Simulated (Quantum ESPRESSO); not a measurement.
# Band extrema and thermoelectric coefficients of BP, part 3 of 5

Wanted: the gap, valleys, effective masses and constant-relaxation-time transport of BP.

Quantum ESPRESSO 7.5; DFT LDA, scalar-relativistic, plane waves, GBRV ultrasoft pseudopotentials.

So far, gap on the ground-state mesh (eV): step 2 (a first look on a coarse mesh) 1.30; step 3 (ground state) 1.19.

## Step 4: Band mesh and path

A mesh of 22×22×22 points at fixed density shows where the extrema lie and feeds the interpolation.

The input, nscf.in:

```
 &control
  verbosity = 'high'
    calculation='nscf',
    prefix='x',
    outdir='./tmp',
    pseudo_dir='./pseudo',
 /
 &system
  nbnd = 12
    ibrav=0,
    nat=2,
    ntyp=2,
    ecutwfc=40.0,
    ecutrho=240.0,
    occupations='fixed',
 /
 &electrons
  diago_full_acc = .true.
  diago_thr_init = 1.0d-9
    conv_thr=1.0d-12,
    mixing_beta=0.7,
    electron_maxstep=100,
 /
ATOMIC_SPECIES
 B      10.8100  B.upf
 P      30.9738  P.upf
CELL_PARAMETERS angstrom
     0.000000000    2.269000000    2.269000000
     2.269000000    0.000000000    2.269000000
     2.269000000    2.269000000    0.000000000
ATOMIC_POSITIONS crystal
 B      0.000000000   0.000000000   0.000000000
 P      0.250000000   0.250000000   0.250000000
K_POINTS automatic
 22 22 22 0 0 0
```

Command:

```console
> OMP_NUM_THREADS=1 mpirun -n 4 pw.x -nk 4 -in nscf.in > nscf.out
```

The log of the run:

```text
[banner, memory and clock lines left out]
Program PWSCF v.7.5

     Atomic positions and unit cell read from directory:
     ./tmp/x.save/

     Message from routine setup:
     using ibrav=0 with symmetry is DISCOURAGED, use correct ibrav instead

     G-vector sticks info

     bravais-lattice index     =            0
     lattice parameter (alat)  =       6.0638  a.u.
     unit-cell volume          =     157.6631 (a.u.)^3
     number of atoms/cell      =            2
     number of atomic types    =            2
     number of electrons       =         8.00
     number of Kohn-Sham states=           12
     kinetic-energy cutoff     =      40.0000  Ry
     charge density cutoff     =     240.0000  Ry
     Exchange-correlation=  SLA  PZ   NOGX NOGC
                           (   1   1   0   0   0   0   0)

     celldm(1)=   6.063849  celldm(2)=   0.000000  celldm(3)=   0.000000
     celldm(4)=   0.000000  celldm(5)=   0.000000  celldm(6)=   0.000000

     crystal axes: (cart. coord. in units of alat)
               a(1) = (   0.000000   0.707107   0.707107 )
               a(2) = (   0.707107   0.000000   0.707107 )
               a(3) = (   0.707107   0.707107   0.000000 )

     reciprocal axes: (cart. coord. in units 2 pi/alat)
               b(1) = ( -0.707107  0.707107  0.707107 )
               b(2) = (  0.707107 -0.707107  0.707107 )
               b(3) = (  0.707107  0.707107 -0.707107 )

     PseudoPot. # 1 for B  read from file:
     ./pseudo/B.upf
     Pseudo is Ultrasoft + core correction, Zval =  3.0
     Using radial grid of  781 points,  4 beta functions with:
                l(1) =   0
                l(2) =   0
                l(3) =   1
                l(4) =   1
     Q(r) pseudized with  8 coefficients,  rinner =    1.100   1.100   1.100

     PseudoPot. # 2 for P  read from file:
     ./pseudo/P.upf
     Pseudo is Ultrasoft + core correction, Zval =  5.0
     Using radial grid of  903 points,  6 beta functions with:
                l(1) =   0
                l(2) =   0
                l(3) =   1
                l(4) =   1
                l(5) =   2
                l(6) =   2
     Q(r) pseudized with  8 coefficients,  rinner =    1.300   1.300   1.300
                                                       1.300   1.300

     atomic species   valence    mass     pseudopotential
     B                 3.00    10.81000     B ( 1.00)
     P                 5.00    30.97380     P ( 1.00)

     24 Sym. Ops. (no inversion) found

   Cartesian axes

     site n.     atom                  positions (alat units)
         1        B      tau(   1) = (   0.0000000   0.0000000   0.0000000  )
         2        P      tau(   2) = (   0.3535534   0.3535534   0.3535534  )

   Crystallographic axes

     site n.     atom                  positions (cryst. coord.)
         1        B      tau(   1) = (  0.0000000  0.0000000  0.0000000  )
         2        P      tau(   2) = (  0.2500000  0.2500000  0.2500000  )

     number of k points=   328
                       cart. coord. in units 2pi/alat
        k(    1) = (   0.0000000   0.0000000   0.0000000), wk =   0.0001878
        k(    2) = (   0.0321412   0.0321412  -0.0321412), wk =   0.0015026
        k(    3) = (   0.0642824   0.0642824  -0.0642824), wk =   0.0015026
        k(    4) = (   0.0964237   0.0964237  -0.0964237), wk =   0.0015026
        k(    5) = (   0.1285649   0.1285649  -0.1285649), wk =   0.0015026
        k(    6) = (   0.1607061   0.1607061  -0.1607061), wk =   0.0015026
        [...]

                       cryst. coord.
        k(    1) = (   0.0000000   0.0000000   0.0000000), wk =   0.0001878
        k(    2) = (   0.0000000   0.0000000   0.0454545), wk =   0.0015026
        k(    3) = (   0.0000000   0.0000000   0.0909091), wk =   0.0015026
        k(    4) = (   0.0000000   0.0000000   0.1363636), wk =   0.0015026
        k(    5) = (   0.0000000   0.0000000   0.1818182), wk =   0.0015026
        k(    6) = (  -0.0000000  -0.0000000   0.2272727), wk =   0.0015026
        [...]

     Dense  grid:     9841 G-vectors     FFT dimensions: (  30,  30,  30)

     Smooth grid:     5329 G-vectors     FFT dimensions: (  25,  25,  25)

     Dynamical RAM for                 wfc:       0.12 MB

     Dynamical RAM for     wfc (w. buffer):       0.12 MB

     Dynamical RAM for           str. fact:       0.30 MB

     Dynamical RAM for           local pot:       0.00 MB

     Dynamical RAM for          nlocal pot:       0.27 MB

     Dynamical RAM for                qrad:       2.49 MB

     Dynamical RAM for          rho,v,vnew:       1.07 MB

     Dynamical RAM for           G-vectors:       0.60 MB

     Dynamical RAM for          h,s,v(r/c):       0.03 MB

     Dynamical RAM for          <psi|beta>:       0.00 MB

     Dynamical RAM for                 psi:       0.25 MB

     Dynamical RAM for                hpsi:       0.25 MB

     Dynamical RAM for                spsi:       0.25 MB

     Dynamical RAM for      wfcinit/wfcrot:       0.25 MB

     Dynamical RAM for           addusdens:       7.13 MB

     The potential is recalculated from file :
     ./tmp/x.save/charge-density

     Starting wfcs are    8 randomized atomic wfcs +    4 random wfcs

     Band Structure Calculation
     Davidson diagonalization with overlap

     Computing kpt #:     1  of    82 on this pool

     Computing kpt #:     2  of    82 on this pool

     Computing kpt #:     3  of    82 on this pool

     Computing kpt #:     4  of    82 on this pool

     Computing kpt #:     5  of    82 on this pool

     Computing kpt #:     6  of    82 on this pool

     Computing kpt #:     7  of    82 on this pool

     Computing kpt #:     8  of    82 on this pool

     Computing kpt #:     9  of    82 on this pool

     Computing kpt #:    10  of    82 on this pool

     Computing kpt #:    11  of    82 on this pool

     Computing kpt #:    12  of    82 on this pool

     Computing kpt #:    13  of    82 on this pool

     Computing kpt #:    14  of    82 on this pool

     Computing kpt #:    15  of    82 on this pool

     Computing kpt #:    16  of    82 on this pool

[...]
Computing kpt #:    75  of    82 on this pool

     Computing kpt #:    76  of    82 on this pool

     Computing kpt #:    77  of    82 on this pool

     Computing kpt #:    78  of    82 on this pool

     Computing kpt #:    79  of    82 on this pool

     Computing kpt #:    80  of    82 on this pool

     Computing kpt #:    81  of    82 on this pool

     Computing kpt #:    82  of    82 on this pool

     ethr =  1.00E-09,  avg # of iterations = 63.0

     End of band structure calculation

          k = 0.0000 0.0000 0.0000 (   645 PWs)   bands (ev):

    -6.3866   9.0136   9.0136   9.0136  12.3873  12.3873  12.3873  16.3714
    20.2761  21.0604  21.0604  24.5422

          k = 0.0321 0.0321-0.0321 (   658 PWs)   bands (ev):

    -6.3493   8.6930   8.9451   8.9451  12.4812  12.4812  12.5232  16.4817
    20.4004  20.8698  20.8698  24.4332

          k = 0.0643 0.0643-0.0643 (   673 PWs)   bands (ev):

    -6.2378   7.9095   8.7649   8.7649  12.7302  12.7302  12.7686  16.7988
    20.4595  20.4595  20.7482  24.1861

          k = 0.0964 0.0964-0.0964 (   667 PWs)   bands (ev):

    -6.0528   6.9101   8.5238   8.5238  12.9396  13.0603  13.0603  17.2667
    20.0589  20.0589  21.2234  23.9926

     [... levels at further points cut ...]
          k =-0.7071 0.3214-0.0000 (   684 PWs)   bands (ev):

    -1.2860   1.0615   3.3522   3.5433  14.0690  15.1425  16.6455  16.7024
    21.6524  24.9899  25.1984  29.5189

     highest occupied, lowest unoccupied level (ev):     9.0136   10.1953

     XML data file, pseudopotentials, collected wavefunctions
```

Elapsed: 17 s, on 4 MPI ranks of Arm Neoverse V2, shared host; peak memory 0.08 GiB.

This step gave:

* gap on the band mesh: 1.182 eV

## Step 5: Bands along a path

Eigenvalues along a path through the zone show the dispersion between the points of the mesh.

A path through the symmetry points, for the eye.

bands.in, as its differences from nscf.in of step 4:

```diff
@@ -2,3 +2,3 @@
   verbosity = 'high'
-    calculation='nscf',
+    calculation='bands',
     prefix='x',
@@ -33,3 +33,12 @@
  P      0.250000000   0.250000000   0.250000000
-K_POINTS automatic
- 22 22 22 0 0 0
+K_POINTS crystal
+ 50
+   0.000000000  0.000000000  0.000000000 1
+  -0.062500000 -0.062500000  0.000000000 1
+  -0.125000000 -0.125000000  0.000000000 1
+  -0.187500000 -0.187500000  0.000000000 1
+  -0.250000000 -0.250000000  0.000000000 1
+  -0.312500000 -0.312500000  0.000000000 1
+  -0.375000000 -0.375000000  0.000000000 1
+  -0.437500000 -0.437500000  0.000000000 1
+      [... 42 more points cut here ...]
```

Command:

```console
> OMP_NUM_THREADS=1 mpirun -n 4 pw.x -nk 4 -in bands.in > bands.out
```

The log of the run:

```text
[banner, memory and clock lines left out]
Program PWSCF v.7.5

     Atomic positions and unit cell read from directory:
     ./tmp/x.save/

     Message from routine setup:
     using ibrav=0 with symmetry is DISCOURAGED, use correct ibrav instead

     G-vector sticks info

     bravais-lattice index     =            0
     lattice parameter (alat)  =       6.0638  a.u.
     unit-cell volume          =     157.6631 (a.u.)^3
     number of atoms/cell      =            2
     number of atomic types    =            2
     number of electrons       =         8.00
     number of Kohn-Sham states=           12
     kinetic-energy cutoff     =      40.0000  Ry
     charge density cutoff     =     240.0000  Ry
     Exchange-correlation=  SLA  PZ   NOGX NOGC
                           (   1   1   0   0   0   0   0)

     celldm(1)=   6.063849  celldm(2)=   0.000000  celldm(3)=   0.000000
     celldm(4)=   0.000000  celldm(5)=   0.000000  celldm(6)=   0.000000

     crystal axes: (cart. coord. in units of alat)
               a(1) = (   0.000000   0.707107   0.707107 )
               a(2) = (   0.707107   0.000000   0.707107 )
               a(3) = (   0.707107   0.707107   0.000000 )

     reciprocal axes: (cart. coord. in units 2 pi/alat)
               b(1) = ( -0.707107  0.707107  0.707107 )
               b(2) = (  0.707107 -0.707107  0.707107 )
               b(3) = (  0.707107  0.707107 -0.707107 )

     PseudoPot. # 1 for B  read from file:
     ./pseudo/B.upf
     Pseudo is Ultrasoft + core correction, Zval =  3.0
     Using radial grid of  781 points,  4 beta functions with:
                l(1) =   0
                l(2) =   0
                l(3) =   1
                l(4) =   1
     Q(r) pseudized with  8 coefficients,  rinner =    1.100   1.100   1.100

     PseudoPot. # 2 for P  read from file:
     ./pseudo/P.upf
     Pseudo is Ultrasoft + core correction, Zval =  5.0
     Using radial grid of  903 points,  6 beta functions with:
                l(1) =   0
                l(2) =   0
                l(3) =   1
                l(4) =   1
                l(5) =   2
                l(6) =   2
     Q(r) pseudized with  8 coefficients,  rinner =    1.300   1.300   1.300
                                                       1.300   1.300

     atomic species   valence    mass     pseudopotential
     B                 3.00    10.81000     B ( 1.00)
     P                 5.00    30.97380     P ( 1.00)

     24 Sym. Ops. (no inversion) found

   Cartesian axes

     site n.     atom                  positions (alat units)
         1        B      tau(   1) = (   0.0000000   0.0000000   0.0000000  )
         2        P      tau(   2) = (   0.3535534   0.3535534   0.3535534  )

   Crystallographic axes

     site n.     atom                  positions (cryst. coord.)
         1        B      tau(   1) = (  0.0000000  0.0000000  0.0000000  )
         2        P      tau(   2) = (  0.2500000  0.2500000  0.2500000  )

     number of k points=    50
                       cart. coord. in units 2pi/alat
        k(    1) = (   0.0000000   0.0000000   0.0000000), wk =   0.0400000
        k(    2) = (   0.0000000   0.0000000  -0.0883883), wk =   0.0400000
        k(    3) = (   0.0000000   0.0000000  -0.1767767), wk =   0.0400000
        k(    4) = (  -0.0000000   0.0000000  -0.2651650), wk =   0.0400000
        k(    5) = (   0.0000000   0.0000000  -0.3535534), wk =   0.0400000
        k(    6) = (   0.0000000  -0.0000000  -0.4419417), wk =   0.0400000
        [...]

                       cryst. coord.
        k(    1) = (   0.0000000   0.0000000   0.0000000), wk =   0.0400000
        k(    2) = (  -0.0625000  -0.0625000   0.0000000), wk =   0.0400000
        k(    3) = (  -0.1250000  -0.1250000   0.0000000), wk =   0.0400000
        k(    4) = (  -0.1875000  -0.1875000   0.0000000), wk =   0.0400000
        k(    5) = (  -0.2500000  -0.2500000   0.0000000), wk =   0.0400000
        k(    6) = (  -0.3125000  -0.3125000   0.0000000), wk =   0.0400000
        [...]

     Dense  grid:     9841 G-vectors     FFT dimensions: (  30,  30,  30)

     Smooth grid:     5329 G-vectors     FFT dimensions: (  25,  25,  25)

     Dynamical RAM for                 wfc:       0.12 MB

     Dynamical RAM for     wfc (w. buffer):       0.12 MB

     Dynamical RAM for           str. fact:       0.30 MB

     Dynamical RAM for           local pot:       0.00 MB

     Dynamical RAM for          nlocal pot:       0.27 MB

     Dynamical RAM for                qrad:       2.49 MB

     Dynamical RAM for          rho,v,vnew:       1.07 MB

     Dynamical RAM for           G-vectors:       0.60 MB

     Dynamical RAM for          h,s,v(r/c):       0.03 MB

     Dynamical RAM for          <psi|beta>:       0.00 MB

     Dynamical RAM for                 psi:       0.25 MB

     Dynamical RAM for                hpsi:       0.25 MB

     Dynamical RAM for                spsi:       0.25 MB

     Dynamical RAM for      wfcinit/wfcrot:       0.25 MB

     Dynamical RAM for           addusdens:       7.13 MB

     The potential is recalculated from file :
     ./tmp/x.save/charge-density

     Starting wfcs are    8 randomized atomic wfcs +    4 random wfcs

     Band Structure Calculation
     Davidson diagonalization with overlap

     Computing kpt #:     1  of    13 on this pool

     Computing kpt #:     2  of    13 on this pool

     Computing kpt #:     3  of    13 on this pool

     Computing kpt #:     4  of    13 on this pool

     Computing kpt #:     5  of    13 on this pool

     Computing kpt #:     6  of    13 on this pool

     Computing kpt #:     7  of    13 on this pool

     Computing kpt #:     8  of    13 on this pool

     Computing kpt #:     9  of    13 on this pool

     Computing kpt #:    10  of    13 on this pool

     Computing kpt #:    11  of    13 on this pool

     Computing kpt #:    12  of    13 on this pool

     Computing kpt #:    13  of    13 on this pool

     ethr =  1.00E-09,  avg # of iterations = 60.5

     End of band structure calculation

          k = 0.0000 0.0000 0.0000 (   645 PWs)   bands (ev):

    -6.3866   9.0136   9.0136   9.0136  12.3873  12.3873  12.3873  16.3714
    20.2761  21.0604  21.0604  24.5422

          k = 0.0000 0.0000-0.0884 (   665 PWs)   bands (ev):

    -6.2927   8.6272   8.6272   8.6955  12.1939  12.8754  12.8754  16.5980
    20.1942  20.5917  21.1600  24.7259

          k = 0.0000 0.0000-0.1768 (   665 PWs)   bands (ev):

    -6.0120   7.8399   7.8399   7.8565  11.7466  13.9633  13.9633  16.5716
    19.3299  21.4517  21.4574  25.2750

          k =-0.0000 0.0000-0.2652 (   677 PWs)   bands (ev):

    -5.5480   6.7004   7.0172   7.0172  11.2356  15.2734  15.2734  15.3562
    19.9193  21.9458  22.6964  26.1744

     [... levels at further points cut ...]
          k = 0.0000 0.0000-0.7071 (   692 PWs)   bands (ev):

    -1.5607   0.5264   4.9057   4.9057  10.3156  10.5556  20.9624  20.9624
    23.9961  25.4719  26.7716  26.7716

     XML data file, pseudopotentials, collected wavefunctions
```

Run time: 3.1 s. Hardware: 4 MPI ranks; peak memory 0.08 GiB; 12 s of CPU time.

Electronic bands along the path, in eV, zero at the Fermi or highest occupied level of the dense run; v1 is the highest filled band, c1 the lowest empty one:

```csv
point,v3,v2,v1,c1,c2,c3
Γ,0.00,0.00,0.00,3.37,3.37,3.37
halfway,-3.64,-2.73,-2.73,1.76,4.86,7.65
X,-8.49,-4.11,-4.11,1.30,1.54,11.95
halfway,-8.37,-5.06,-3.95,1.57,2.92,11.22
U,-8.06,-6.25,-3.50,2.08,5.91,9.63
jump to K,-8.06,-6.25,-3.50,2.08,5.91,9.63
halfway,-4.87,-3.87,-1.08,4.51,5.04,6.08
Γ,0.00,0.00,0.00,3.37,3.37,3.37
halfway,-4.82,-1.11,-1.11,3.97,4.72,4.72
L,-9.01,-1.75,-1.75,3.77,4.67,4.67
halfway,-8.41,-4.51,-3.12,4.11,5.16,8.23
W,-7.94,-5.69,-5.49,5.24,6.65,7.16
halfway,-8.26,-4.93,-4.87,2.85,3.26,10.13
X,-8.49,-4.11,-4.11,1.30,1.54,11.95
```

The electronic bands as a text plot (rows in eV, shown from -8.0 to 3.4 only):

```
    3.1 |++            +    ++        ++                     +
    2.7 |  ++     +        +                                 ++
    2.2 |    +            +                                   ++
    1.7 |     ++   +++++++                                     ++
    1.2 |       +++++++                                         +
    0.8 |
    0.3 |
   -0.2 |**                        ******
   -0.7 |                        **  *  ****
   -1.1 |  **                   *           *
   -1.6 |                     **   **        *****
   -2.1 |    *                     **    **       ***
   -2.5 |    ***            **   **                 **
   -3.0 |                  *                          *
   -3.5 |     ****       **      **        *         *
   -4.0 |         *******       *                      *        *
   -4.4 |             *                               * *     **
   -4.9 |       **     *      ***           *            *   *
   -5.4 |               *                              *  ***
   -5.9 |                *  ****                        ****
   -6.3 |         *       **                 **
   -6.8 |                   **
   -7.3 |
   -7.8 |          **      *                   *        ****
         Γ           X  U|K            Γ         L        W     X
```

On this path the gap is indirect, 1.20 eV, with the valence top at Γ and the conduction bottom between Γ and X. The least direct gap is 3.37 eV.

(Part 3 of 5 ends here.)

[Launcher and loader lines and one remark on files are left out of these logs.]

[Logs are printed without paths, hosts, clocks, repeated set-up lines and the standing remarks that a program may print on its own settings, such as how far it seeks lower states.]

[Hosts, paths, dates, database ids (printed as entryN), source tags and the programs' standing remarks are cut or masked in the printed files.]
